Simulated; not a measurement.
**Lattice dynamics of AlAs (F-43m)**

Aim: the vibrations of AlAs (F-43m), their spectra, and whether the structure is stable.

Main program and level: unnamed code; DFT PBE, scalar-relativistic, plane waves, PAW.

## (1) The starting structure

The structure is cubic, space group F-43m (No. 216). The conventional cell has a = 5.661 Å, b = 5.661 Å, c = 5.661 Å, α = 90.00°, β = 90.00°, γ = 90.00°. Nearest to Al lie 4 As at 2.45 Å. As has 4 Al at 2.45 Å nearest. Farther neighbours are not listed.

As a file:

```cif
data_structure
_symmetry_space_group_name_H-M 'P 1'
_symmetry_Int_Tables_number 1
_cell_length_a 4.0028
_cell_length_b 4.0028
_cell_length_c 4.0028
_cell_angle_alpha 60.000
_cell_angle_beta 60.000
_cell_angle_gamma 60.000
_cell_volume 45.35
loop_
_atom_site_label
_atom_site_type_symbol
_atom_site_fract_x
_atom_site_fract_y
_atom_site_fract_z
_atom_site_occupancy
Al1 Al 0.00000 0.00000 0.00000 1
As2 As 0.25000 0.25000 0.25000 1
```

## (2) Bringing the structure to rest

The cell and atoms are relaxed, since residual forces and stress would shift the frequencies.

Input file input.yaml:

```yaml
crystal:
  lattice:
    - [0.0, 2.8304, 2.8304]
    - [2.8304, 0.0, 2.8304]
    - [2.8304, 2.8304, 0.0]
  atoms:
    - { symbol: Al, position: [0.0, 0.0, 0.0] }
    - { symbol: As, position: [0.25, 0.25, 0.25] }
kpoints:
  mp_grid: { grid: [8, 8, 8] }
hamiltonian:
  xc: pbe
scf:
  occupations: { method: gaussian, width: 0.02 }
output:
  forces: true
  stress: true
  eigenvalues: true
  write_density: true
  write_potential: true
  elf: true
  volumetric_format: npy
relax:
  adjacent_minimum: "off"
  f_tol: 0.005
  max_steps: 80
  cell: { stress_tol: 0.05 }
```

On the command line:

```sh
dft run input.yaml --threads 4 --pin off --max-ram 7168MiB --backend cpu --events-out ev --progress --plain --runs-dir out
```

Numbers of over 12 decimals in the logs are rounded to 6 here.

Log:

```text
Engine: dft, aarch64-unknown-linux-gnu
Pseudopotentials: kind: paw
Pseudopotential: Al, paw, valence charge 3, recommended cutoff 420 eV (normal), Al.paw
Pseudopotential: As, paw, valence charge 15, recommended cutoff 420 eV (normal), As.paw
Functional definition: PBE
  parameter kappa = 0.804
  parameter beta = 0.066725
  exchange = pbe_x(kappa = kappa, mu = beta*pi^2/3)
  correlation = pbe_c(beta = beta)
Crystal: 2 atoms, lattice volume = 45.350 Å³
Basis set: ecut = 420 eV, 893 PW (Γ), exchange–correlation on 54×54×54 points (8 copies of the dense FFT grid, shifted against one another)
Bands: 13, of which v1, the nominal top of the filled ones, is band 9 counted from 1 (8 counted from 0)
Symmetry: 24 space group operations
Space group: F-43m (ITA 216), of the structure as read, at distance tolerance 3.6e-5 Å
k-points: 29 of 512 (time reversal used)
Non-local potential: Al, projectors of the file, l = 0: 2, l = 1: 2, l = 2: 1
Non-local potential: As, projectors of the file, l = 0: 2, l = 1: 2, l = 2: 3, l = 3: 1
PAW form: soft (Blöchl's): semilocal exchange-correlation on the pseudo side does not see the compensation charge
PAW one-centre angular grid: Al, 110 points (default); XC on 64 Gauss nodes
PAW one-centre angular grid: As, 590 points (default); XC on 64 Gauss nodes
Initial density: superposition of atomic densities (neutral atoms: chi_scale 0, normalization atom), corrected by the library's trained network
Initial wavefunctions: pseudopotential atomic-orbital guess
Functional: x = pbe(κ = 0.804, μ = 0.219515), c = pbe(β = 0.066725)
SCF iter   1: F=—  HF=-5394.602308 eV  |F-HF|=—  |Δ(HF+E_count)|=         —  Δρ=1.65e-3  dr2=2.26e-3  ethr=1.77e-3  ⟨swp⟩=6.0  Hψ=2352  notcnv=0
preconditioner: auto → none  [insulator: Δε(μ)=1.420 eV  Ē_g=9.908 eV  σ=0.020 eV  W_gap=1.00  n_scr=14 (ndim 8)  ℏωp=15.6 eV  f_vac=0.006  D(μ)=0.00/eV (n_scr^D=0)  ε∞_Penn≈3.5]
SCF iter   2: F=—  HF=-5394.601575 eV  |F-HF|=—  |Δ(HF+E_count)|=   7.33e-4  Δρ=4.89e-4  dr2=1.04e-4  ethr=1.26e-5  ⟨swp⟩=2.1  Hψ=803  notcnv=0
SCF iter   3: F=—  HF=-5394.601617 eV  |F-HF|=—  |Δ(HF+E_count)|=   4.17e-5  Δρ=1.97e-4  dr2=1.22e-5  ethr=5.80e-7  ⟨swp⟩=2.0  Hψ=462  notcnv=0
SCF iter   4: F=—  HF=-5394.601586 eV  |F-HF|=—  |Δ(HF+E_count)|=   3.16e-5  Δρ=2.08e-5  dr2=1.01e-7  ethr=6.76e-8  ⟨swp⟩=2.0  Hψ=490  notcnv=0
iter 5 did not close the SCF: its close was put off for the readings that it lacked (scf_convergence_deferred on its scf_iter line)
SCF iter   5: F=-5394.601586 eV  HF=-5394.601586 eV  |F-HF|=4.59e-8  |Δ(HF+E_count)|=   1.62e-7  Δρ=4.65e-6  dr2=1.20e-8  ethr=5.59e-10  ⟨swp⟩=2.0  Hψ=638  notcnv=0
SCF iter   6: F=-5394.601586 eV  HF=-5394.601586 eV  |F-HF|=7.27e-10  |Δ(HF+E_count)|=   1.98e-8  Δρ=1.23e-6  dr2=3.55e-10  ethr=6.69e-11  ⟨swp⟩=5.0  Hψ=1967  notcnv=0
SCF 1 converged in 6 iterations: F = -5394.601586 eV  dr2 = 3.55e-10
  greatest PAW one-centre occupation: 0.999 electrons in one spin orbital (limit 2), on the As atom at site 1 (counted from 0), in its partial waves of l = 2
relax step   1: F+E_penalty+E_count = -5394.60158571 eV  Δ(F+E_penalty+E_count) = +0.000e0 eV  max|allowed force component| = 1.255e-16 eV/Å  Δτ_max = 0.0000 Å  P = +2.587 GPa  Ω = 45.350 Å³  (6 SCF iters, dr2 threshold 1.00e-7 eV, accepted)
Crystal: 2 atoms, lattice volume = 46.757 Å³
Basis set: ecut = 420 eV, 941 PW (Γ), exchange–correlation on 54×54×54 points (8 copies of the dense FFT grid, shifted against one another)
Initial density: handed on by an earlier stage of this run
Initial wavefunctions: those handed on with the density
iter 1 solved again at ethr=6.76e-6 eV; its pass at ethr=3.10e-3 eV (dr2=1.22e-3 eV) is discarded
SCF iter   1: F=—  HF=-5394.614188 eV  |F-HF|=—  |Δ(HF+E_count)|=         —  Δρ=1.28e-3  dr2=1.21e-3  ethr=6.76e-6  ⟨swp⟩=1.1  Hψ=2688  notcnv=0
preconditioner: auto → none  [insulator: Δε(μ)=1.486 eV  Ē_g=9.755 eV  σ=0.020 eV  W_gap=1.00  n_scr=14 (ndim 8)  ℏωp=15.4 eV  f_vac=0.010  D(μ)=0.00/eV (n_scr^D=0)  ε∞_Penn≈3.5]
SCF iter   2: F=—  HF=-5394.613961 eV  |F-HF|=—  |Δ(HF+E_count)|=   2.27e-4  Δρ=5.60e-4  dr2=1.65e-4  ethr=6.72e-6  ⟨swp⟩=2.4  Hψ=473  notcnv=0
SCF iter   3: F=—  HF=-5394.613912 eV  |F-HF|=—  |Δ(HF+E_count)|=   4.91e-5  Δρ=1.43e-4  dr2=1.66e-5  ethr=9.14e-7  ⟨swp⟩=2.7  Hψ=645  notcnv=0
SCF iter   4: F=—  HF=-5394.613908 eV  |F-HF|=—  |Δ(HF+E_count)|=   3.56e-6  Δρ=4.51e-5  dr2=6.03e-7  ethr=9.22e-8  ⟨swp⟩=2.0  Hψ=638  notcnv=0
SCF iter   5: F=-5394.613909 eV  HF=-5394.613909 eV  |F-HF|=1.10e-8  |Δ(HF+E_count)|=   6.23e-7  Δρ=5.13e-6  dr2=1.01e-8  ethr=1.11e-9  ⟨swp⟩=9.3  Hψ=2554  notcnv=0
SCF 2 converged in 5 iterations: F = -5394.613909 eV  dr2 = 1.01e-8
relax step   2: F+E_penalty+E_count = -5394.61390894 eV  Δ(F+E_penalty+E_count) = -1.232e-2 eV  max|allowed force component| = 3.578e-17 eV/Å  Δτ_max = 0.0000 Å  P = +0.335 GPa  Ω = 46.757 Å³  energy of the carried Pulay correction = -2.535e-4 eV  (5 SCF iters, dr2 threshold 2.00e-7 eV, accepted)
Crystal: 2 atoms, lattice volume = 46.974 Å³
iter 1 solved again at ethr=1.57e-7 eV; its pass at ethr=3.10e-3 eV (dr2=2.83e-5 eV) is discarded
SCF iter   1: F=—  HF=-5394.614165 eV  |F-HF|=—  |Δ(HF+E_count)|=         —  Δρ=1.90e-4  dr2=2.70e-5  ethr=1.57e-7  ⟨swp⟩=2.0  Hψ=2544  notcnv=0
preconditioner: auto → none  [insulator: Δε(μ)=1.502 eV  Ē_g=9.735 eV  σ=0.020 eV  W_gap=1.00  n_scr=14 (ndim 8)  ℏωp=15.3 eV  f_vac=0.007  D(μ)=0.00/eV (n_scr^D=0)  ε∞_Penn≈3.5]
SCF iter   2: F=—  HF=-5394.614109 eV  |F-HF|=—  |Δ(HF+E_count)|=   5.59e-5  Δρ=8.43e-5  dr2=3.76e-6  ethr=1.50e-7  ⟨swp⟩=2.5  Hψ=478  notcnv=0
SCF iter   3: F=—  HF=-5394.614109 eV  |F-HF|=—  |Δ(HF+E_count)|=   1.11e-7  Δρ=2.14e-5  dr2=3.75e-7  ethr=2.09e-8  ⟨swp⟩=3.0  Hψ=652  notcnv=0
SCF iter   4: F=-5394.614109 eV  HF=-5394.614109 eV  |F-HF|=1.20e-8  |Δ(HF+E_count)|=   6.54e-8  Δρ=6.81e-6  dr2=1.39e-8  ethr=1.11e-9  ⟨swp⟩=8.9  Hψ=2728  notcnv=0
SCF 3 converged in 4 iterations: F = -5394.614109 eV  dr2 = 1.39e-8
relax step   3: F+E_penalty+E_count = -5394.61410931 eV  Δ(F+E_penalty+E_count) = -2.004e-4 eV  max|allowed force component| = 3.130e-17 eV/Å  Δτ_max = 0.0000 Å  P = +0.019 GPa  Ω = 46.974 Å³  energy of the carried Pulay correction = -2.919e-4 eV  (4 SCF iters, dr2 threshold 2.00e-7 eV, accepted)
Basis set: ecut = 420 eV, 941 PW (Γ), exchange–correlation on 60×60×60 points (8 copies of the dense FFT grid, shifted against one another)
Initial wavefunctions: pseudopotential atomic-orbital guess (no wavefunctions were taken with the density)
iter 1 solved again at ethr=1.53e-7 eV; its pass at ethr=3.10e-3 eV (dr2=2.75e-5 eV) is discarded
SCF iter   1: F=—  HF=-5394.614435 eV  |F-HF|=—  |Δ(HF+E_count)|=         —  Δρ=2.87e-5  dr2=5.59e-8  ethr=1.53e-7  ⟨swp⟩=2.7  Hψ=3229  notcnv=0
preconditioner: auto → none  [insulator: Δε(μ)=1.503 eV  Ē_g=9.736 eV  σ=0.020 eV  W_gap=1.00  n_scr=14 (ndim 8)  ℏωp=15.3 eV  f_vac=0.006  D(μ)=0.00/eV (n_scr^D=0)  ε∞_Penn≈3.5]
SCF iter   2: F=—  HF=-5394.614443 eV  |F-HF|=—  |Δ(HF+E_count)|=   7.63e-6  Δρ=1.53e-5  dr2=2.13e-8  ethr=3.11e-10  ⟨swp⟩=2.0  Hψ=638  notcnv=0
SCF iter   3: F=—  HF=-5394.614444 eV  |F-HF|=—  |Δ(HF+E_count)|=   9.14e-7  Δρ=4.40e-6  dr2=1.88e-9  ethr=1.19e-10  ⟨swp⟩=2.0  Hψ=493  notcnv=0
SCF iter   4: F=—  HF=-5394.614444 eV  |F-HF|=—  |Δ(HF+E_count)|=   8.08e-8  Δρ=7.03e-7  dr2=1.30e-10  ethr=1.04e-11  ⟨swp⟩=2.0  Hψ=638  notcnv=0
SCF iter   5: F=-5394.614444 eV  HF=-5394.614444 eV  |F-HF|=2.00e-11  |Δ(HF+E_count)|=   1.35e-9  Δρ=1.34e-7  dr2=7.08e-12  ethr=1.00e-12  ⟨swp⟩=5.9  Hψ=1440  notcnv=0
SCF 4 converged in 5 iterations: F = -5394.614444 eV  dr2 = 7.08e-12
relax step   4: F+E_penalty+E_count = -5394.61444365 eV  Δ(F+E_penalty+E_count) = -3.343e-4 eV  max|allowed force component| = 2.848e-17 eV/Å  Δτ_max = 0.0000 Å  P = +0.029 GPa  Ω = 46.974 Å³  stress off target by 2.87e-2 GPa  SCF on the basis re-selected at this cell (its energy is not comparable with the rows above)  (5 SCF iters)
basis re-selected at this cell: Δ(F+E_penalty+E_count) = -3.343e-4 eV, ΔP = +0.010 GPa vs the last step (what re-selecting the basis moved, of the pressure what is left beyond the Pulay correction that the steps carried, after the strain that the cell walked since its last selection, with what the two solves' SCF thresholds leave and, on support functions, any second-order correction that the steps lacked; it is no measure of the basis error at this ecutwfc). The dense FFT grid was sized anew with the basis: this SCF ran on 30×30×30 points, the steps before it on 27×27×27, so part of this shift can come from that change (see relax.cell in the input reference). [rest of the remark cut]
SCF converged after 5 iterations
Free energy (F): -5394.614444 eV
Harris-Foulkes:  -5394.614444 eV  (|F-HF|=2.00e-11)
Internal energy: -5394.614444 eV  (E = F + TS)
E sigma→0 (E₀):  -5394.614444 eV
Fermi energy:    6.739661 eV
--- Per-component energies (eV) ---
  E_band       = -272.491904
  E_kinetic    = 125.795553
  E_local      = -2140.708324  (includes V_loc(G=0)·N_el)
  E_nonlocal   = -660.042623
  E_hartree    = 1141.378258
  E_xc         = -118.644977
  E_vxc        = -107.843186  (∫ρ·V_xc dr)
  E_paw        = -2303.044593  (= ΣΔE_a)
  E_vpaw       = 227.550045  (= ΣTr[D̂ρ^β])
  E_aug_tail   = 0.000007  (compensation charges beyond the density's cutoff)
  E_ewald      = -1439.347744
  E_smearing   = -0.000000  (= −TS)
  E_closure    = -0.000000  (closes the sum)
  Σ components = -5394.614444   (vs F -5394.614444, Δ=0.00e0)
--- Forces (eV/Å), atoms counted from 1 ---
  atom   1  Al     0.00000000    -0.00000000    -0.00000000
  atom   2  As    -0.00000000    -0.00000000     0.00000000
  max |Σ_I F_I| component: 5.41e-17 eV/Å
--- Stress (GPa, compression-positive) ---
        0.028682      -0.000000       0.000000
       -0.000000       0.028682       0.000000
        0.000000       0.000000       0.028682
  P = ⅓ Tr σ = 0.0287 GPa (0.287 kbar)
--- Band table (eV; the first three rows and the last of 29) ---
  k-point 0: bands = [... 5 lower, -5.6825, 5.9880, 5.9880, 5.9880, 7.7663, 10.2301, 10.2301, 10.2301]
  k-point 1: bands = [... 5 lower, -5.5368, 4.5657, 5.8334, 5.8334, 8.5700, 10.5024, 10.5024, 10.5820]
  k-point 2: bands = [... 5 lower, -5.1341, 2.6698, 5.5268, 5.5268, 8.4614, 10.8458, 10.8458, 12.2372]
  k-point 28: bands = [... 5 lower, -3.8035, 1.0041, 2.9509, 3.2896, 10.3044, 11.4542, 11.5733, 12.0142]
--- Relaxed structure (3 steps of the walk, 3 accepted, 1 SCFs on fresh bases) ---
  F+E_penalty+E_count = -5394.61444365 eV   max|allowed force component| = 2.848e-17 eV/Å   (the final SCF, on the basis selected at the relaxed cell)
  cell:  # Å, volume = 46.9744 Å³
    - [0, 2.863807, 2.863807]
    - [2.863807, 0, 2.863807]
    - [2.863807, 2.863807, 0]
  atoms:
    - { symbol: Al, position: [0, 0, 0] }
    - { symbol: As, position: [0.25, 0.25, 0.25] }
```

It took 2.5 s on 4 threads of Arm Neoverse V1, shared host; peak memory 0.34 GiB.

The steps of the relaxation:

```csv
step,energy less that of the first step (eV),largest force component (eV/Å),pressure (GPa),volume (Å³)
1,0.0000,0.0000,2.59,45.35
2,-0.0123,0.0000,0.33,46.76
3,-0.0125,0.0000,0.02,46.97
4*,-0.0129,0.0000,0.03,46.97
```

Relaxation steps marked * repeat the geometry before them on a plane-wave basis chosen anew for their cell, so energy and pressure can jump there.

The run keeps the 24 symmetry operations that it works with, so distortions that break them were not tested.

```csv
"conventional cell, symmetrised",before,after,change
a (Å),5.661,5.728,+1.2 %
b (Å),5.661,5.728,+1.2 %
c (Å),5.661,5.728,+1.2 %
volume (Å³/atom),22.67,23.49,+3.6 %
```

Final coordinates:

```xyz
2
Lattice="0.0000 2.8638 2.8638 2.8638 0.0000 2.8638 2.8638 2.8638 0.0000" Properties=species:S:1:pos:R:3 pbc="T T T"
Al    0.0000    0.0000    0.0000
As    1.4319    1.4319    1.4319
```

This step gave:

- pressure: 0.02868 GPa
- gap on the k-mesh: 1.503 eV
- volume per atom: 23.49 Å³
- direct gap on mesh: 1.778 eV

ELF in the ac plane of a cell with a along [110], b along [-110] and c along [001] of the cube at fractional y = 0.000, with atoms of Al and As within 0.2 Å of it. It is the smooth field of the valence electrons, not physical close to the nuclei.

Values, 9 rows by 16 columns, each cell a mean:
```
0.15 0.70 0.85 0.70 0.67 0.81 0.83 0.27 0.15 0.70 0.85 0.70 0.67 0.81 0.83 0.27
0.46 0.82 0.76 0.43 0.35 0.67 0.83 0.60 0.46 0.82 0.76 0.43 0.35 0.67 0.83 0.60
0.23 0.56 0.62 0.34 0.27 0.56 0.62 0.32 0.23 0.56 0.62 0.34 0.27 0.56 0.62 0.32
0.05 0.26 0.54 0.62 0.62 0.58 0.37 0.09 0.05 0.26 0.54 0.62 0.62 0.58 0.37 0.09
0.02 0.05 0.22 0.43 0.47 0.30 0.09 0.02 0.02 0.05 0.22 0.43 0.47 0.30 0.09 0.02
0.05 0.04 0.04 0.07 0.08 0.05 0.04 0.05 0.05 0.04 0.04 0.07 0.08 0.05 0.04 0.05
0.24 0.16 0.06 0.02 0.02 0.04 0.12 0.22 0.24 0.16 0.06 0.02 0.02 0.04 0.12 0.22
0.31 0.28 0.16 0.07 0.05 0.12 0.25 0.31 0.31 0.28 0.16 0.07 0.05 0.12 0.25 0.31
0.11 0.22 0.48 0.41 0.38 0.47 0.35 0.09 0.11 0.22 0.48 0.41 0.38 0.47 0.35 0.09
```
Columns run along a (8.1 Å), rows up along c (5.7 Å), edges of the conventional cell, whose origin can differ from the input's. Atoms in or near the plane, at fractional coordinates: Al at (0.50, 0.00), Al at (0.00, 0.00), As at (0.75, 0.75), As at (0.25, 0.75).

Valence density in the ac plane of a cell with a along [110], b along [-110] and c along [001] of the cube at fractional y = 0.000, with atoms of Al and As within 0.2 Å of it. It is the smooth field of the valence electrons, not physical close to the nuclei.

Ten steps, logarithmic in the rise over the least value, from '_' (0 e/Å³) to '@' (26 e/Å³), each cell a mean:
```
____................______..................__
__....::::----::::....____..::::------::::..__
......::==####==::..........::--**##**--::....
__....--**@@@@**--....____..::==%%@@%%==::..__
____..::**%%%%**::..________..==##@@##==..____
______..--++++--..__________..::==++==::..____
______....::::....____________..::::::..______
__________....__________________......________
______________________________________________
______________________________________________
______________________________________________
______________________________________________
______________________________________________
______________________________________________
______________________________________________
______..________..__________..__________..____
```
Columns run along a (8.1 Å), rows up along c (5.7 Å), edges of the conventional cell, whose origin can differ from the input's. Atoms in or near the plane, at fractional coordinates: Al at (0.50, 0.00), Al at (0.00, 0.00), As at (0.75, 0.75), As at (0.25, 0.75).

Electrostatic potential energy in the ac plane of a cell with a along [110], b along [-110] and c along [001] of the cube at fractional y = 0.000, with atoms of Al and As within 0.2 Å of it. With pseudopotentials it is smooth inside the atoms' cores, unlike the true potential.

Values in eV, 9 rows by 16 columns, each cell a mean:
```
-6 -8  3  0 -1  3 -4 -8 -6 -8  3  0 -1  3 -4 -8
-1  3 -5  0  4 -7  3  1 -1  3 -5  0  4 -7  3  1
 9  7 -6  4  8 -7  4  9  9  7 -6  4  8 -7  4  9
10  9  4 -4 -5  1  8 10 10  9  4 -4 -5  1  8 10
11 10 10  9  8  9 10 10 11 10 10  9  8  9 10 10
10 10 10 10 10 10 10 10 10 10 10 10 10 10 10 10
 8  9  9 10 10 10  9  8  8  9  9 10 10 10  9  8
-5  1  7  9 10  8  3 -4 -5  1  7  9 10  8  3 -4
-3 -9  4  8  9  6 -6 -6 -3 -9  4  8  9  6 -6 -6
```
Columns run along a (8.1 Å; values clipped at the 3rd and 97th percentile), rows up along c (5.7 Å), edges of the conventional cell, whose origin can differ from the input's. Atoms in or near the plane, at fractional coordinates: Al at (0.50, 0.00), Al at (0.00, 0.00), As at (0.75, 0.75), As at (0.25, 0.75).

In this step the volume went from 22.67 to 23.49 Å³/atom.

## (3) Tight relaxation

Phonons need a cell at rest on their own settings, so the relaxation is repeated with tight tolerances on forces and stress, using the mesh and the filling of the phonon run that follows.

Input file input.yaml:

```yaml
crystal:
  lattice:
    - [0.0, 2.863806609, 2.863806609]
    - [2.863806609, 0.0, 2.863806609]
    - [2.863806609, 2.863806609, 0.0]
  atoms:
    - { symbol: Al, position: [0.0, 0.0, 0.0] }
    - { symbol: As, position: [0.25, 0.25, 0.25] }
kpoints:
  mp_grid: { grid: [8, 8, 8] }
hamiltonian:
  xc: pbe
scf:
  occupations: { method: fixed }
output:
  forces: true
  stress: true
  eigenvalues: true
relax:
  adjacent_minimum: "off"
  f_tol: 0.001
  max_steps: 60
  cell: { stress_tol: 0.01 }
```

Log:

```text
[...]
Crystal: 2 atoms, lattice volume = 46.974 Å³
Basis set: ecut = 420 eV, 941 PW (Γ), exchange–correlation on 60×60×60 points (8 copies of the dense FFT grid, shifted against one another)
Bands: 13, of which v1, the nominal top of the filled ones, is band 9 counted from 1 (8 counted from 0)
Symmetry: 24 space group operations
[...]
k-points: 29 of 512 (time reversal used)
[...]
k-point 28: bands = [... 5 lower, -3.8067, 1.0010, 2.9482, 3.2868, 10.3003, 11.4482, 11.5679, 12.0097]
--- Relaxed structure (2 steps of the walk, 2 accepted, 1 SCFs on fresh bases) ---
[...]
cell:  # Å, volume = 46.9923 Å³
    - [0, 2.864171, 2.864171]
    - [2.864171, 0, 2.864171]
    - [2.864171, 2.864171, 0]
  atoms:
    - { symbol: Al, position: [0, 0, 0] }
    - { symbol: As, position: [0.25, 0.25, 0.25] }
[key lines of the parts left out:]
SCF converged after 6 iterations
Free energy (F): -5394.614455 eV
Fermi energy:    5.983970 eV
P = ⅓ Tr σ = 0.0030 GPa (0.030 kbar)
```

Elapsed: 1.8 s, on 4 threads; peak memory 0.34 GiB.

Little changed from the start: no atom moved by 0.005 Å and no cell edge by 0.1 %.

This step gave:

```yaml
pressure: 0.002955 GPa
gap_on_the_k_mesh: 1.504 eV
volume_per_atom: 23.50 Å³
direct_gap_on_mesh: 1.775 eV
```

The forces vanish by symmetry and the pressure is 0.003 GPa, within the tolerances set. The cell now holds 23.50 Å³/atom.

(Part 1 of 3 ends here.)

[Logs are printed without paths, hosts, clocks, repeated set-up lines and the standing remarks that a program may print on its own settings, such as how far it seeks lower states.]

[Hosts, paths, dates, database ids (printed as entryN), source tags and the programs' standing remarks are cut or masked in the printed files.]
